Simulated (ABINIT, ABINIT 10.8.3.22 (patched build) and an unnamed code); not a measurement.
**Be2C (Fm-3m): one GW calculation in two programs**

Aim: repeat a many-body step on Be2C (Fm-3m) in a second program.

Main program and level: ABINIT 10.8.3.22 (patched build) and the unnamed code; PBE and many-body steps on it, plane waves.

The database entry behind the starting cell differs from later determinations by our own check (0.1 to 0.3 % short, probably kX units), so it need not match the best structure at ambient conditions.

### Step 1. Starting point

The structure is cubic, space group Fm-3m (No. 225). Conventional cell: a = 4.330 Å, b = 4.330 Å, c = 4.330 Å, α = 90.00°, β = 90.00°, γ = 90.00°. Nearest to Be lie 4 C at 1.87 Å. C has 8 Be at 1.87 Å nearest. Farther neighbours are not listed.

The cell and positions come from the Crystallography Open Database and are kept as given unless a step says otherwise.

### Step 2. Empty states on the mesh, 4×4×4 mesh, 72 bands

This step: ABINIT 10.8.3.22 (patched build); DFT, PBE, plane waves, norm-conserving pseudopotentials.

The sums over transitions need many empty states on a uniform mesh; this step solves for them.

run.abi reads:

```
acell 3*1.0 Angstrom
rprim 
  -0.000000000000 2.165000000000 2.165000000000
  2.165000000000 0.000000000000 2.165000000000
  2.165000000000 2.165000000000 -0.000000000000
ntypat 2
znucl 4 6
natom 3
typat 1 1 2
xred 
  0.250000000000 0.250000000000 0.250000000000
  0.750000000000 0.750000000000 0.750000000000
  0.000000000000 0.000000000000 0.000000000000
pp_dirpath "pseudos"
pseudos "Be.upf, C.upf"
ecut 38
ngkpt 4 4 4
nshiftk 1
shiftk 0 0 0
kptopt 1
chksymbreak 0
iscf -2
irdden 1
istwfk *1
nband 72
nbdbuf 6
tolwfr 1e-09
nstep 60
prtvol 0
indata_prefix "in"
outdata_prefix "out"
tmpdata_prefix "tmp"
```

Launch:

```console
> abinit run.abi > log
```

Numbers of over 12 decimals in the logs are rounded to 6 here.

Output:

```text
.Version 10.8.3.22 of ABINIT. v10.8.2 released Aug 2026.

 Symmetries : space group Fm -3 m (#225); Bravais cF (face-center cubic)
[... echo of the input left out ...]
== DATASET  1 ==================================================================
-   mpi_nproc: 1, omp_nthreads: -1 (-1 if OMP is not activated)

--- !DatasetInfo
iteration_state: {dtset: 1, }
dimensions: {natom: 3, nkpt: 8, mband: 72, nsppol: 1, nspinor: 1, nspden: 1, mpw: 1540, }
cutoff_energies: {ecut:  38.0, pawecutdg:  -1.0, }
[...]
3.17327    3.17327    3.17672    3.72309    3.93091    4.09955    4.09955    4.09955
   4.28677    4.28677    4.42579    4.42579    4.42579    4.67263    4.67263    4.67745
 prteigrs : prtvol=0 or 1, do not print more k-points.

== END DATASET(S) ==============================================================
================================================================================

 -outvars: echo values of variables after computation  --------
            nband          72
             nkpt           8
          spgroup         225
 [... the other variables as echoed above ...]

 Calculation completed.
```

Wall time 17 s (1 MPI rank of Arm Neoverse V1, shared host); peak memory 0.07 GiB.

Numbers from this step:

| Property | Result |
| --- | --- |
| gap | 1.174 eV |
| k of the valence top | 0, 0, 0 |
| k of the conduction bottom | 0.5, 0.5, 0 |
| least direct gap | 4.172 eV |
| k points computed | 8 |
| lowest point of the top converged band, above the valence top | 102.4375 eV |

On this mesh the gap is 1.174 eV.

The density comes from a self-consistent run that is not shown.

### Step 3. Screening, 4×4×4 mesh, 30 bands, screening to 141.5 eV

The RPA dielectric matrix is built and inverted for each q.

This step: RPA screening on PBE, plane waves, norm-conserving pseudopotentials.

run.abi: that of step 2 with these lines changed.

```diff
@@ -21,10 +21,11 @@
 chksymbreak 0
-iscf -2
-irdden 1
 istwfk *1
-nband 72
-nbdbuf 6
-tolwfr 1e-09
-nstep 60
-prtvol 0
+occopt 1
+irdwfk 1
+optdriver 3
+nband 30
+ecuteps 5.2
+inclvkb 2
+awtr 1
+symchi 1
 indata_prefix "in"
```

Launch:

```console
> abinit run.abi > log
```

Output:

```text
.Version 10.8.3.22 of ABINIT. v10.8.2 released Aug 2026.

 Symmetries : space group Fm -3 m (#225); Bravais cF (face-center cubic)
[... echo of the input left out ...]
== DATASET  1 ==================================================================
-   mpi_nproc: 1, omp_nthreads: -1 (-1 if OMP is not activated)

--- !DatasetInfo
iteration_state: {dtset: 1, }
dimensions: {natom: 3, nkpt: 8, mband: 30, nsppol: 1, nspinor: 1, nspden: 1, mpw: 1540, }
cutoff_energies: {ecut:  38.0, pawecutdg:  -1.0, }
electrons: {nelect:   1.20000000E+01, charge:   0.00000000E+00, occopt:   1.00000000E+00, tsmear:   1.00000000E-02, }

 SCREENING: Calculation of the susceptibility and dielectric matrices

 Based on a program developped by R.W. Godby, V. Olevano, G. Onida, and L. Reining.
 Incorporated in ABINIT by V. Olevano, G.-M. Rignanese, and M. Torrent.
.Using double precision arithmetic ; gwpc =  8

[... cell and pseudopotentials left out ...]
--------------------------------------------------------------------------------

 ==== K-mesh for the wavefunctions ====
 Number of points in the irreducible wedge :     8
[... list of points left out ...]
 Together with 48 symmetry operations and time-reversal symmetry
 yields    64 points in the full Brillouin Zone.

 ==== Q-mesh for the screening function ====
 Number of points in the irreducible wedge :     8
[... list of points left out ...]
 Together with 48 symmetry operations and time-reversal symmetry
 yields    64 points in the full Brillouin Zone.

 setmesh: FFT mesh size selected  =    24x   24x   24
          total number of points  =        13824

 vcoul_init : cutoff-mode = AUXILIARY_FUNCTION
 q-points for optical limit:   1
     1)      0.000010    0.000020    0.000030

- screening: taking advantage of time-reversal symmetry
- Maximum band index for partially occupied states nbvw = 6
- Remaining bands to be divided among processors   nbcw = 24
- Number of bands treated by each node ~24

 Number of electrons calculated from density =   12.0000; Expected =   12.0000
 average of density, n =  0.087616
 r_s =    1.3967
 omega_plasma =   28.5526 [eV]

 calculating chi0 at frequencies [eV] :
  1    0.000000E+00    0.000000E+00
  2    0.000000E+00    2.855263E+01

--------------------------------------------------------------------------------
  q-point number  1        q = ( 0.000000, 0.000000, 0.000000) [r.l.u.]
--------------------------------------------------------------------------------
[... chi0 elements left out ...]
 For q-point:  0.000010 0.000020 0.000030
  dielectric constant =   8.2592
  dielectric constant without local fields =   9.0163

  Average fulfillment of the sum rule on Im[epsilon] for q-point    1 :     51.53  [%]
[... wings left out ...]
  q-point number  2        q = ( 0.250000, 0.000000, 0.000000) [r.l.u.]
--------------------------------------------------------------------------------
[... chi0 elements left out ...]
  Average fulfillment of the sum rule on Im[epsilon] for q-point    2 :     71.07  [%]

 [... 6 further q-points ...]
```

Run time: 6 s. Hardware: 1 MPI rank; peak memory 0.12 GiB.

This step gave:

- ε∞ with local fields, on this mesh, along the program's q direction: 8.259
- the same without local fields: 9.016
- plasma frequency: 28.55 eV
- plane waves in the screening matrix: 65

Local fields lower ε∞ by 8 %. On a Γ-centred mesh this coarse the value itself is usually too large, while a short band sum pulls it down.

### Step 4. ABINIT, norm-conserving, Godby-Needs plasmon pole

The self-energy is evaluated for the states that the input lists, and the levels follow from it, in one-shot runs by the linearised quasiparticle equation.

This step: G0W0 on PBE, plane waves, norm-conserving pseudopotentials.

run.abi: that of step 3 with these lines changed.

```diff
@@ -24,8 +24,17 @@
 irdwfk 1
-optdriver 3
+optdriver 4
 nband 30
+gwcalctyp 0
+ecutsigx 38
+symsigma 1
+nkptgw 2
+kptgw 
+  0.0000000000 0.0000000000 0.0000000000
+  0.5000000000 0.5000000000 0.0000000000
+bdgw 
+  4 9
+  5 8
 ecuteps 5.2
-inclvkb 2
-awtr 1
-symchi 1
+irdscr 1
+ppmodel 1
 indata_prefix "in"
```

Launch:

```console
> abinit run.abi > log
```

Output:

```text
.Version 10.8.3.22 of ABINIT. v10.8.2 released Aug 2026.

 Symmetries : space group Fm -3 m (#225); Bravais cF (face-center cubic)
[... echo of the input left out ...]
== DATASET  1 ==================================================================
-   mpi_nproc: 1, omp_nthreads: -1 (-1 if OMP is not activated)

--- !DatasetInfo
iteration_state: {dtset: 1, }
dimensions: {natom: 3, nkpt: 8, mband: 30, nsppol: 1, nspinor: 1, nspden: 1, mpw: 1540, }
cutoff_energies: {ecut:  38.0, pawecutdg:  -1.0, }
electrons: {nelect:   1.20000000E+01, charge:   0.00000000E+00, occopt:   1.00000000E+00, tsmear:   1.00000000E-02, }

 SIGMA: Calculation of the GW corrections

 Based on a program developped by R.W. Godby, V. Olevano, G. Onida, and L. Reining.
 Incorporated in ABINIT by V. Olevano, G.-M. Rignanese, and M. Torrent.
.Using double precision arithmetic ; gwpc =  8

[... cell and pseudopotentials left out ...]
--------------------------------------------------------------------------------

 ==== K-mesh for the wavefunctions ====
 Number of points in the irreducible wedge :     8
[... list of points left out ...]
 Together with 48 symmetry operations and time-reversal symmetry
 yields    64 points in the full Brillouin Zone.

 ==== Q-mesh for screening function ====
 Number of points in the irreducible wedge :     8
[... list of points left out ...]
 Together with 48 symmetry operations and time-reversal symmetry
 yields    64 points in the full Brillouin Zone.

 vcoul_init : cutoff-mode = AUXILIARY_FUNCTION
 q-points for optical limit:   1
     1)      0.000010    0.000020    0.000030
 setmesh: FFT mesh size selected  =    36x   36x   36
          total number of points  =        46656

 Number of electrons calculated from density =   12.0000; Expected =   12.0000
 average of density, n =  0.087616
 r_s =    1.3967
 omega_plasma =   28.5526 [eV]

 === KS Band Gaps ===
  >>>> For spin  1
   Minimum direct gap =   4.1717 [eV], located at k-point      :   0.0000  0.0000  0.0000
   Fundamental gap    =   1.1744 [eV], Top of valence bands at :   0.0000  0.0000  0.0000
                                       Bottom of conduction at :   0.5000  0.5000  0.0000
 SIGMA fundamental parameters:
 PLASMON POLE MODEL  1
 number of plane-waves for SigmaX                 1471
 number of plane-waves for SigmaC and W             65
 number of plane-waves for wavefunctions          1471
 number of bands                                    30
 number of independent spin polarizations            1
 number of spinorial components                      1
 number of k-points in IBZ                           8
 number of q-points in IBZ                           8
 number of symmetry operations                      48
 number of k-points in BZ                           64
 number of q-points in BZ                           64
 number of frequencies for dSigma/dE                 9
 frequency step for dSigma/dE [eV]                0.25
 number of omega for Sigma on real axis              0
 max omega for Sigma on real axis  [eV]           0.00
 zcut for avoiding poles [eV]                     0.10

 EPSILON^-1 parameters (SCR file):
 dimension of the eps^-1 matrix on file             65
 dimension of the eps^-1 matrix used                65
 number of plane-waves for wavefunctions          1471
 number of bands                                    30
 number of q-points in IBZ                           8
 number of frequencies                               2
 number of real frequencies                          1
 number of imag frequencies                          1

 matrix elements of self-energy operator (all in [eV])

 Perturbative Calculation

--- !SelfEnergy_ee
iteration_state: {dtset: 1, }
kpoint     : [   0.000,    0.000,    0.000, ]
spin       : 1
KS_gap     :    4.172
QP_gap     :    5.106
Delta_QP_KS:    0.934
data: !SigmaeeData |
     Band     E0 <VxcDFT>   SigX SigC(E0)      Z dSigC/dE  Sig(E)    E-E0       E
        4   8.015 -15.028 -17.183   2.243   0.806  -0.240 -14.958   0.071   8.085
        5   8.015 -15.028 -17.183   2.243   0.806  -0.240 -14.958   0.071   8.085
        6   8.015 -15.028 -17.183   2.243   0.806  -0.240 -14.958   0.071   8.085
        7  12.187 -11.931  -6.659  -4.057   0.827  -0.209 -10.926   1.005  13.192
        8  12.187 -11.931  -6.659  -4.057   0.827  -0.209 -10.926   1.005  13.192
        9  12.187 -11.931  -6.659  -4.057   0.827  -0.209 -10.926   1.005  13.192

--- !SelfEnergy_ee
iteration_state: {dtset: 1, }
kpoint     : [   0.500,    0.500,    0.000, ]
spin       : 1
KS_gap     :    5.895
QP_gap     :    6.826
Delta_QP_KS:    0.931
data: !SigmaeeData |
     Band     E0 <VxcDFT>   SigX SigC(E0)      Z dSigC/dE  Sig(E)    E-E0       E
        5   3.294 -13.356 -17.222   3.372   0.791  -0.264 -13.747  -0.391   2.903
        6   3.294 -13.356 -17.222   3.372   0.791  -0.264 -13.747  -0.391   2.903
        7   9.189 -11.110  -6.719  -3.739   0.828  -0.208 -10.570   0.540   9.729
        8  13.803 -12.523  -6.887  -4.485   0.821  -0.218 -11.578   0.945  14.747

== END DATASET(S) ==============================================================
================================================================================

 -outvars: echo values of variables after computation  --------
           etotal      0.0000000000E+00
            nband          30
             nkpt           8
          spgroup         225
 [... the other variables as echoed above ...]

 Calculation completed.
```

Run time: 3 s. Hardware: 1 MPI rank; peak memory 0.13 GiB.

Numbers from this step:

| Quantity | Value |
| --- | --- |
| G0W0 gap on the points computed | 1.644 eV |
| starting gap on the mesh | 1.174 eV |
| k of the valence top | 0, 0, 0 |
| k of the conduction bottom | 0.5, 0.5, 0 |
| Z at the valence top | 0.806 |
| Z at the conduction bottom | 0.828 |
| least direct G0W0 gap on the computed points | 5.107 eV |

The gap on the mesh goes from 1.17 eV to 1.64 eV, a correction of +0.47 eV.

### Step 5. Screening, 4×4×4 mesh, 30 bands, screening to 141.5 eV

This step: RPA screening on PBE, plane waves, norm-conserving pseudopotentials.

run.abi: that of step 4 with these lines changed.

```diff
@@ -24,17 +24,14 @@
 irdwfk 1
-optdriver 4
+optdriver 3
 nband 30
-gwcalctyp 0
-ecutsigx 38
-symsigma 1
-nkptgw 2
-kptgw 
-  0.0000000000 0.0000000000 0.0000000000
-  0.5000000000 0.5000000000 0.0000000000
-bdgw 
-  4 9
-  5 8
 ecuteps 5.2
-irdscr 1
-ppmodel 1
+inclvkb 2
+awtr 1
+symchi 1
+gwcalctyp 2
+nfreqre 16
+freqremax 40 eV
+nfreqim 8
+spmeth 1
+nomegasf 120
 indata_prefix "in"
```

Launch:

```console
> abinit run.abi > log
```

Output:

```text
.Version 10.8.3.22 of ABINIT. v10.8.2 released Aug 2026.

 Symmetries : space group Fm -3 m (#225); Bravais cF (face-center cubic)
[... echo of the input left out ...]
== DATASET  1 ==================================================================
-   mpi_nproc: 1, omp_nthreads: -1 (-1 if OMP is not activated)

--- !DatasetInfo
iteration_state: {dtset: 1, }
dimensions: {natom: 3, nkpt: 8, mband: 30, nsppol: 1, nspinor: 1, nspden: 1, mpw: 1540, }
cutoff_energies: {ecut:  38.0, pawecutdg:  -1.0, }
electrons: {nelect:   1.20000000E+01, charge:   0.00000000E+00, occopt:   1.00000000E+00, tsmear:   1.00000000E-02, }

 SCREENING: Calculation of the susceptibility and dielectric matrices

 Based on a program developped by R.W. Godby, V. Olevano, G. Onida, and L. Reining.
 Incorporated in ABINIT by V. Olevano, G.-M. Rignanese, and M. Torrent.
.Using double precision arithmetic ; gwpc =  8

[... cell and pseudopotentials left out ...]
--------------------------------------------------------------------------------

 ==== K-mesh for the wavefunctions ====
 Number of points in the irreducible wedge :     8
[... list of points left out ...]
 Together with 48 symmetry operations and time-reversal symmetry
 yields    64 points in the full Brillouin Zone.

 ==== Q-mesh for the screening function ====
 Number of points in the irreducible wedge :     8
[... list of points left out ...]
 Together with 48 symmetry operations and time-reversal symmetry
 yields    64 points in the full Brillouin Zone.

 setmesh: FFT mesh size selected  =    24x   24x   24
          total number of points  =        13824

 vcoul_init : cutoff-mode = AUXILIARY_FUNCTION
 q-points for optical limit:   1
     1)      0.000010    0.000020    0.000030

- screening: taking advantage of time-reversal symmetry
- Maximum band index for partially occupied states nbvw = 6
- Remaining bands to be divided among processors   nbcw = 24
- Number of bands treated by each node ~24

 Number of electrons calculated from density =   12.0000; Expected =   12.0000
 average of density, n =  0.087616
 r_s =    1.3967
 omega_plasma =   28.5526 [eV]

 calculating chi0 at frequencies [eV] :
  1    0.000000E+00    0.000000E+00
  2    2.666667E+00    0.000000E+00
  3    5.333333E+00    0.000000E+00
[...]
23    0.000000E+00    7.271857E+01
 24    0.000000E+00    1.023885E+02

--------------------------------------------------------------------------------
  q-point number  1        q = ( 0.000000, 0.000000, 0.000000) [r.l.u.]
--------------------------------------------------------------------------------
[... chi0 elements left out ...]
  [... further frequencies ...]

 No. of calculated frequencies >  15, stop printing
 For q-point:  0.000010 0.000020 0.000030
  dielectric constant =   8.3343
  dielectric constant without local fields =   9.1033

  Average fulfillment of the sum rule on Im[epsilon] for q-point    1 :     51.52  [%]
[... wings left out ...]
  q-point number  2        q = ( 0.250000, 0.000000, 0.000000) [r.l.u.]
--------------------------------------------------------------------------------
[... chi0 elements left out ...]
  [... further frequencies ...]

 No. of calculated frequencies >  15, stop printing
  Average fulfillment of the sum rule on Im[epsilon] for q-point    2 :     71.07  [%]

 [... 6 further q-points ...]
```

Wall time 7.2 s (1 MPI rank); peak memory 0.13 GiB.

This step gave:

```
ε∞ with local fields, on this mesh, along the program's q direction : 8.334
the same without local fields                                       : 9.103
plasma frequency                                                    : 28.55 eV
plane waves in the screening matrix                                 : 65
```

[end of part 1 of 2]

[Paths, hosts, dates, memory and timing lines, banners, echoed tables and standing remarks are left out of the program output.]

[Logs are printed without paths, hosts, clocks, repeated set-up lines and the standing remarks that a program may print on its own settings, such as how far it seeks lower states.]

[Runs of the session that timed out or met a known fault of the program may be left out.]

[Hosts, paths, dates, database ids (printed as entryN), source tags and the programs' standing remarks are cut or masked in the printed files.]

[G0W0 gaps are taken among the corrected bands and points alone; a level outside them can change the order at an edge.]

[Where the unnamed code stands beside ABINIT at settings called matched, ABINIT's density can come from a denser mesh and the files from another edition; pairs whose starting gaps differed by over 0.03 eV were left out, so agreement reads better than it is.]
